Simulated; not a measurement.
# In_Mg (−1) in a 54-atom cell of MgO (Fm-3m), part 2 of 2

How does the lattice of MgO (Fm-3m) respond to In_Mg at charge −1, and which states lie at the filling edge? The model is a cell of 54 host atoms with 1 Mg taken out and 1 In put in.

Plane-wave PAW DFT, r2SCAN; relaxation and single points of a defect supercell at fixed charge in a uniform background.

So far: Set-up; Geometry, r2SCAN.

## Step 3: Single point

Level of this step: plane-wave PAW DFT, r2SCAN; single point of a charged defect supercell on the structure relaxed with r2SCAN; PAW set soft_1.

Defect states can disperse in a cell of this size, so the energy is taken again at a 2×2×2 shifted mesh, on the relaxed structure. This run also reports how far each state near the gap is spread.

The sampling is now a 2×2×2 shifted mesh.

Input file qm1.point/input.yaml:

```yaml
crystal:
  checkpoint: "../qm1.relax.run"
  host: checkpoint
total_charge: -1
basis:
  ecutwfc: 500
  xc_grid: 2
hamiltonian:
  xc: r2scan
  pseudopotentials: { kind: paw, paw: { folder: soft_1 } }
kpoints:
  mp_grid: { grid: [2, 2, 2], shift: [0.5, 0.5, 0.5] }
scf:
  occupations: { method: fermi_dirac, width: 0.01 }
  max_iter: 60
output:
  forces: true
  eigenvalues: true
  charged_corrections:
    epsilon: 3.24
    static_epsilon: 10.37
    defect_position: [0.666667, 0.666667, 0.333333]
  eigenstates: { localisation: true }
  populations: true
  band_densities: [{ bands: [v1, v1] }, { bands: [c1, c1] }]
  write_density: true
  write_potential: true
  volumetric_format: npy
  elf: true
checkpoint:
  read: "../qm1.relax.run"
  write: "../qm1.point.run"
  compress: false
  write_wavefunctions: false
  write_every: 100000
```

On the command line:

```sh
$ dft run input.yaml --threads 4 --pin off --max-ram 7536MiB --backend cpu --events-out ev --progress --plain --runs-dir out
```

Numbers of over 12 decimals in the logs are rounded to 6 here.

Output:

```text
[...]
crystal.checkpoint: the structure is that of <dir>, a `relax` run, at its step 6: its result, under r2scan at a charge of -1 e; 54 atoms read, 0 with a starting moment; crystal.structure_sha256 for this input is
[...]
Crystal: 54 atoms, lattice volume = 502.776 Å³
Basis set: ecut = 500 eV, 12675 PW (Γ), exchange–correlation on 144×144×144 points (8 copies of the dense FFT grid, shifted against one another)
Bands: 272, of which v1, the nominal top of the filled ones, is band 218 counted from 1 (217 counted from 0)
Symmetry: 1 space group operations
[...]
k-points: 4 of 8 (time reversal used)
[...]
Stability of the state it starts from, as read at its close in the unpolarized treatment: not read negative (Ritz values of 1 − χ₀K, real part plus size of imaginary part, from 1.0 to 2.5, by its mixing steps under no symmetry)
[...]
SCF iter   7: F=-71120.707054 eV  HF=-71120.707054 eV  |F-HF|=3.04e-9  |Δ(HF+E_count)|=   1.87e-8  Δρ=3.56e-6  dr2=3.70e-8  dr2_τ=6.44e-9  ethr=2.29e-11  ⟨swp⟩=11.5  Hψ=6624  notcnv=0
SCF 1 converged in 7 iterations: F = -71120.707054 eV  dr2 = 3.70e-8
[...]
SCF converged after 7 iterations
Free energy (F): -71120.707054 eV
[...]
Internal energy: -71120.707054 eV  (E = F + TS)
E sigma→0 (E₀):  -71120.707054 eV
Fermi energy:    13.835858 eV
[...]
--- Forces (eV/Å), atoms counted from 1 ---
  atom   1  Mg    -0.00245829    -0.00024306    -0.04994063
  atom   2  O     -0.00340521    -0.00411620     0.00502631
  [... 25 atoms left out ...]
  atom  28  O      0.00201228     0.00270017    -0.37472824
  [... 3 atoms left out ...]
  atom  32  O      0.00357597    -0.37366624     0.00339006
  atom  33  Mg    -0.00188337     0.07264053     0.07006235
  atom  34  O      0.37384033    -0.00220641    -0.00152003
  [... 9 atoms left out ...]
  atom  44  O     -0.37436227     0.00283419     0.00165176
  atom  45  Mg     0.07256886    -0.00305913     0.07051001
  atom  46  O     -0.00193221     0.37350188    -0.00183012
  atom  47  Mg    -0.00020988    -0.07589856     0.07468477
  [... 2 atoms left out ...]
  atom  50  O     -0.00065292    -0.00279177     0.37362853
  atom  51  In     0.00069478    -0.00061862     0.00037781
  [... 3 atoms left out ...]
  max |Σ_I F_I| component: 1.99e-2 eV/Å
--- Charged-cell corrections in eV (Makov–Payne, q = -1.000 e, ε = 3.240 of the electrons, 10.370 with the ions) ---
[...]
E_corr1          = +0.807157  (monopole, q²α_M/2εL)
  F Makov-Payne    = n/a  (the rows are of the electrons' constant alone; dft place-levels tells what screens the charge)
[...]
--- Band table (eV) ---
[...]
[... further k-points left out ...]
--- Löwdin populations: 54 sites ---
  site symbol       q [e]
     0     Mg      8.4387
     1      O      7.4319
  [... 25 atoms left out ...]
    27      O      7.3282
  [... 3 atoms left out ...]
    31      O      7.3283
    32     Mg      8.4336
    33      O      7.3284
  [... 9 atoms left out ...]
    43      O      7.3283
    44     Mg      8.4337
    45      O      7.3283
    46     Mg      8.4335
  [... 2 atoms left out ...]
    49      O      7.3284
    50     In     12.9651
  [... 3 atoms left out ...]
  spilling = 0.008395 (of n_electrons = 436.000000)
--- Band densities, each state counted as filled ---
  window                                       electrons  max residual (eV)  cut levels
  bands: [v1, v1]                               2.000000             2.9e-9           0
  bands: [c1, c1]                               2.000000             2.1e-4           0
```

Wall time 56 s (4 threads of Arm Neoverse V2, shared host); peak memory 3.4 GiB; 3.6 min of CPU time.

Reading the cycles: dr2 is the Hartree energy of the density residual (eV), the measure of convergence; HF is the Harris–Foulkes estimate of the energy, which meets the free energy F at convergence.

Under r2SCAN at a 2×2×2 shifted mesh the largest force component on this structure is 0.37 eV/Å, so it isn't at rest in these settings.

From eigenstates.tsv, first k-point; energies on the run's zero. The participation number counts the atoms that a state is spread over, of 54; bands count from 0.

| spin | band | energy (eV) | occupation | participation | largest share on | share |
| --- | --- | --- | --- | --- | --- | --- |
| both | 212 | 7.635 | 2.00 | 19.4 | O46 | 0.08 |
| both | 213 | 7.851 | 2.00 | 14.4 | O32 | 0.12 |
| both | 214 | 7.851 | 2.00 | 14.4 | O28 | 0.14 |
| both | 215 | 8.018 | 2.00 | 25.2 | O46 | 0.08 |
| both | 216 | 8.018 | 2.00 | 25.2 | O50 | 0.07 |
| both | 217 | 12.715 | 2.00 | 8.8 | In51 | 0.28 |
| both | 218 | 14.688 | 0.00 | 43.3 | In51 | 0.08 |
| both | 219 | 15.738 | 0.00 | 24.7 | In51 | 0.14 |
| both | 220 | 15.888 | 0.00 | 15.9 | In51 | 0.18 |
| both | 221 | 15.889 | 0.00 | 15.9 | In51 | 0.18 |
| both | 222 | 16.432 | 0.00 | 49.5 | O26 | 0.03 |

Under r2SCAN at the first k-point of a 2×2×2 shifted mesh, the highest filled state is spread over 9 of 54 atoms, and the lowest empty one, 1.97 eV above it, is spread over 43 of 54 atoms.

Valence electrons by atom (Löwdin), nearest atoms first, with the excess over far atoms of the same element, which can also hold differences between inequivalent host sites (the log counts sites from 0):

| atom | distance from the centre (Å) | electrons | excess |
| --- | --- | --- | --- |
| In51 | 0.00 | 12.965 | - |
| O28 | 2.31 | 7.328 | -0.104 |
| O44 | 2.31 | 7.328 | -0.104 |
| O46 | 2.32 | 7.328 | -0.104 |
| O32 | 2.32 | 7.328 | -0.104 |
| O34 | 2.32 | 7.328 | -0.104 |
| O50 | 2.32 | 7.328 | -0.104 |
| Mg45 | 2.98 | 8.434 | -0.006 |

Smooth density of the highest filled band in the ac plane at fractional y = 0.667, through the centre, with atoms of Mg and In within 0.45 Å of it.

Values in units of 1e-2 Å⁻³, 13 rows by 16 columns, each cell a mean:
```
 0.0  0.0  0.0  0.0  0.0  0.0  0.0  0.0  0.0  0.0  0.0  0.0  0.0  0.0  0.0  0.0
 0.0  0.0  0.0  0.0  0.0  0.0  0.0  0.0  0.0  0.0  0.0  0.0  0.0  0.0  0.0  0.0
 0.0  0.0  0.0  0.0  0.0  0.0  0.0  0.0  0.0  0.0  0.0  0.0  0.0  0.0  0.0  0.0
 0.0  0.0  0.0  0.0  0.0  0.0  0.0  0.0  0.0  0.0  0.0  0.0  0.0  0.0  0.0  0.0
 0.0  0.0  0.0  0.0  0.0  0.0  0.0  0.1  0.1  0.1  0.0  0.0  0.0  0.0  0.0  0.0
 0.0  0.0  0.0  0.0  0.0  0.1  0.2  0.6  0.8  0.8  0.6  0.2  0.1  0.0  0.0  0.0
 0.0  0.0  0.0  0.0  0.0  0.1  0.2  1.3  3.8  5.5  4.7  2.1  0.5  0.1  0.0  0.0
 0.0  0.0  0.0  0.0  0.0  0.1  0.3  1.5  6.3  8.1  5.1  7.3  3.4  0.7  0.1  0.0
 0.1  0.0  0.0  0.0  0.0  0.0  0.1  0.9  4.6  7.2 -5.7 -1.2  7.8  2.9  0.5  0.0
 0.0  0.0  0.0  0.0  0.0  0.0  0.0  0.2  1.2  5.2  6.8  4.8  8.7  4.5  0.9  0.2
 0.1  0.0  0.0  0.0  0.0  0.0  0.0  0.1  0.2  0.9  3.2  5.6  5.5  3.1  0.8  0.2
 0.1  0.0  0.0  0.0  0.0  0.0  0.0  0.0  0.1  0.1  0.4  0.8  0.9  0.8  0.5  0.1
 0.0  0.0  0.0  0.0  0.0  0.0  0.0  0.0  0.0  0.0  0.0  0.1  0.1  0.1  0.1  0.0
```
Columns run along a (8.9 Å), rows up along c (8.9 Å). Atoms in or near the plane, at fractional coordinates: Mg at (0.00, 0.00), Mg at (0.00, 0.33), Mg at (0.00, 0.67), Mg at (0.33, 0.00), Mg at (0.33, 0.33), Mg at (0.33, 0.67), Mg at (0.67, 0.00), In at (0.67, 0.33), Mg at (0.67, 0.67).

Smooth density of the lowest empty band in the ac plane at fractional y = 0.667, through the centre, with atoms of Mg and In within 0.45 Å of it.

Ten steps, logarithmic in the rise over the least value, from '_' (0.13 × 1e-2 Å⁻³) to '@' (1.58 × 1e-2 Å⁻³), each cell a mean:
```
**++++********++++++==++++++++====++..==++++++++--
==++**##********++====****++++**++==--==++====++++
****######********++++****++++******++++++++====++
****########******++++++******************++++++++
********######****++====++++**********++++****++**
**********##**++++++++====++++==++****++++****++++
==++********++++====++++++++==::====++++++**++====
**==++******++++**++==****++++..++++--++++++++==**
**====**++++++--++++++********====++__--++++++====
====++++++==++++==++**########**++--__--======++==
++++****++====++****##%%%%%%%%##**++--======--==++
++++****++++==++****##%%%%@@@@%%##**==--========++
++++++++**++++++++**##%%@@@@@@@@@@##++----========
==++++++****====++****##@@@@@@@@%%%%##++----------
::++********==::::==**##%%@@@@%%%%##%%##**==--....
++==++******++++++====**##%%@@##****##%%%%**++--++
--====********======::==++##%%%%**%%%%@@@@%%##++--
--::==********++--__..--====**%%%%%%%%@@@@%%##**++
++++++****++++++++======----==##%%@@@@@@@@@@%%##**
++++++++****++++++========----++##%%@@@@@@@@%%##**
**++====++******++++----========**##%%%%%%%%%%##**
++++====++**++++++++==--====--::==**############**
====++++++++========++======--__====******##**++++
**==++******++++**++==++++++==..++==--++******==**
```
Columns run along a (8.9 Å), rows up along c (8.9 Å). Atoms in or near the plane, at fractional coordinates: Mg at (0.00, 0.00), Mg at (0.00, 0.33), Mg at (0.00, 0.67), Mg at (0.33, 0.00), Mg at (0.33, 0.33), Mg at (0.33, 0.67), Mg at (0.67, 0.00), In at (0.67, 0.33), Mg at (0.67, 0.67).

ELF in the ac plane at fractional y = 0.667, through the centre, with atoms of Mg and In within 0.45 Å of it. It is the smooth field of the valence electrons, not physical close to the nuclei.

Ten even steps from '_' (0.01) to '@' (0.33), each cell a mean:
```
**%%++..::::..######%%..::::..++%%**@@::..::..::%%
##%%--..++##==..++%%++__--##++..==####....++**::::
__..__..==%%%%--......__--##@@==......__..++%%**::
..--==::::==**--..::==--::--**==::::----::::++++::
..==%%##--........--####==........::**%%++::......
..::##@@++__::==::..++%%**....==--..--%%%%--__::==
%%--::====__**@@%%++..--==..::@@%%##::--++::..%%@@
==%%::..::__==##--%%==..::....@@==**##__......##**
**@@++..::::..########..::::..==%%**@@::..::..::%%
**##--..++**--..++%%++__::==--..--####..::****::::
__..__..==%%##--....____::====--......__..++%%**::
..--==::::==++--..::::::--++++++==--::::::::++++::
..==%%##--........::======**######**====--::......
..::##@@++__::==::..--==++##%%####%%**====::__::==
%%--::====__**@@%%++..--++##%%::..==%%**==::..%%@@
==%%::..::__++##--%%==..==##%%::____==%%**--..##**
**%%++..::::..######%%..::++##**..__::%%##==..::%%
**%%--..++##==..++%%++__::==++####==++%%##==--::::
__..__..==%%%%--....____::====++##%%%%%%##======..
..::--::::==**--..::----::------==******++==----::
..==##**--........--####--........::======::......
..::**%%++__::==::..++%%**..__----..::====::__::--
%%--::====__++@@%%++..====..::@@@@##..::--::..%%@@
==%%::..::__==%%--%%==........@@==**##__......##**
```
Columns run along a (8.9 Å), rows up along c (8.9 Å). Atoms in or near the plane, at fractional coordinates: Mg at (0.00, 0.00), Mg at (0.00, 0.33), Mg at (0.00, 0.67), Mg at (0.33, 0.00), Mg at (0.33, 0.33), Mg at (0.33, 0.67), Mg at (0.67, 0.00), In at (0.67, 0.33), Mg at (0.67, 0.67).

From the caveats of place-levels on the r2SCAN run of this state at a 2×2×2 shifted mesh, each cut to its opening words:

- charge −1: its alignment with the host at atomic sites is doubtful: the cell is too small to show whether the defect's potential has decayed: take a larger one

## Step 4: What came out

```
charge                                                                 : −1
total moment                                                           : none, the run has no spin polarisation
energy gained in the first finished relaxation of this state as set up : 2.27 eV, from the randomly displaced start
largest displacement from the ideal sites                              : 0.21 Å
neighbours of In51                                                     : O 2.32, O 2.32, O 2.32, O 2.32, O 2.32, O 2.32 Å
correction by place-levels, image charge and alignment (r2SCAN)        : -0.09 eV
move of In51 off its site                                              : 0.00 Å
highest filled state at the first k-point                              : spread over 9 of 54 atoms
lowest empty state at the first k-point                                : 1.97 eV above it, spread over 43 of 54 atoms
```

In words: At charge −1 the cell relaxes by 2.27 eV from its start (a figure that depends in part on that start) in its first finished relaxation; after the last one (r2SCAN) atoms stand up to 0.21 Å from the ideal sites; at the first k-point the highest filled state is spread over 9 of 54 atoms and the lowest empty one lies 1.97 eV above it. place-levels (r2SCAN) holds charge −1 at 0 μB, and puts (0/−1) at 5.33 eV above the valence top, with a gap of 5.68 eV. The energy fell by 2.268 eV from the randomly displaced start; against the sites as typed, O50 ends farthest off, by 0.21 Å, once the mean shift is taken out. Against a neutral run at the same places, place-levels reads the difference in charge as narrow (1.18 Å where it is widest against the cell, wide from 1.26 Å); the carrier so read can be that of either run. Keep in mind: the images are only 8.9 Å apart; r2SCAN makes the gap too small and tends to spread out bound carriers; spin–orbit coupling, which can matter with heavy atoms, is left out; force components of up to 0.37 eV/Å remain in a run at the final settings.

[Logs are printed without paths, hosts, clocks, repeated set-up lines and the standing remarks that a program may print on its own settings, such as how far it seeks lower states.]

[Hosts, paths, dates, database ids (printed as entryN), source tags and the programs' standing remarks are cut or masked in the printed files.]

[A defect's name tells the site on which it was built; relaxed atoms can leave that site.]

[For some hosts the program warned that the k-mesh of the response run may be too coarse for force constants and the static dielectric constant; such warnings are not shown here.]
